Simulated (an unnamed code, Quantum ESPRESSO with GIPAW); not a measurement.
# Working through the 1H shielding tensor of CH4N2S

A GIPAW calculation (PBEsol, plane-wave PAW, Quantum ESPRESSO with GIPAW in a patched development version; no macroscopic shape term) gives this shielding tensor, in ppm and Cartesian axes, for one H site of CH4N2S (atom 13; bound to N; site symmetry 1):

```
     11.898       -1.956        0.388
      0.491       18.294      -11.762
     -1.413      -10.961       20.150
```

The cell is the Pmc2_1 form of a database entry, atoms relaxed, static and at 0 K.

To turn shieldings into shifts, lines fitted to measured solids are used. 1H: δ = (29.71 − σ) / 1.204, zero at TMS, fitted to 11 measured values, from Ca(BH4)2, Ca(OH)2, CsH2PO4, LiBH4, LiH, MgH2, NaH, NaOH and NH4H2PO4, with a scatter of 0.61 ppm r.m.s., with σ taken with the shape term of a sphere (3.6 ppm here). Kinds of site that fitted badly were split off after the misses were seen, so the scatter is that of the points kept.

**Task.** Find the isotropic shielding, the principal values, span and skew, and the reduced anisotropy and asymmetry, and turn them into shifts.

1. The isotropic value is a third of the trace: (11.898 + 18.294 + 20.150) / 3 = 16.78 ppm.

2. Line positions depend to first order on the symmetric part alone, (σ + σᵀ)/2. The antisymmetric part, at most 1.22 ppm here, drops out. Less the isotropic value, the symmetric part is

```
     -4.883       -0.732       -0.512
     -0.732        1.513      -11.362
     -0.512      -11.362        3.369
```

3. For this traceless matrix D, let p = tr(D²)/6 = 49.54 and q = det(D)/2 = 297.3. With φ = arccos(q / p^(3/2)) / 3 = 10.50°, the eigenvalues are 2√p cos(φ + 120°·m): 13.84, -4.70 and -9.14. So σ11 = 7.64, σ22 = 12.08 and σ33 = 30.62 ppm.

4. Span Ω = σ33 − σ11 = 22.98 ppm. Skew κ = 3(σ_iso − σ22)/Ω = 0.61.

5. In the Haeberlen order, zz is the value farthest from σ_iso (30.62), yy the nearest (12.08). The reduced anisotropy is σ_zz − σ_iso = 13.84 ppm and η = (σ_yy − σ_xx)/(σ_zz − σ_iso) = 0.32.

6. On the shift scale δ = (29.71 − σ − 3.58) / 1.204: δ_iso = 7.77 ppm, δ11 = 15.36, δ22 = 11.67, δ33 = -3.73 ppm. From the shielding alone, a static powder pattern of a rigid site has its edges at δ11 and δ33 and its peak at δ22; dipolar couplings among these abundant spins would blur it. The line's scatter, 0.61 ppm, is the least error to expect on δ_iso. The slope was fitted to isotropic values, so its use on principal values is an assumption. The sphere's term is a rough estimate taken as isotropic; its anisotropy can move the principal values by a few ppm, most in hexagonal and trigonal cells, where this build's susceptibility is unreliable.

Measured cost of this study's runs, whether or not they are used above (PBEsol, H4CSN2, 16 atoms, k-mesh 3×4×3, cutoff 55 Ry), all on 4 MPI ranks of Arm Neoverse V1, shared host:

| program | run | wall time |
| --- | --- | --- |
| Quantum ESPRESSO's pw.x | SCF | 51 s |
| Quantum ESPRESSO's gipaw.x | NMR shieldings | 12 min |

Each time is that of one step. Some steps read the files of earlier runs, which need not all be listed here.

[Banner, clock, file and message-heading lines were taken out of the pw.x and gipaw.x logs.]

[Logs are printed without paths, hosts, clocks, repeated set-up lines and the standing remarks that a program may print on its own settings, such as how far it seeks lower states.]

[Hosts, paths, dates, database ids (printed as entryN), source tags and the programs' standing remarks are cut or masked in the printed files.]

[This study's Quantum ESPRESSO runs used a patched development version (8.0dev).]
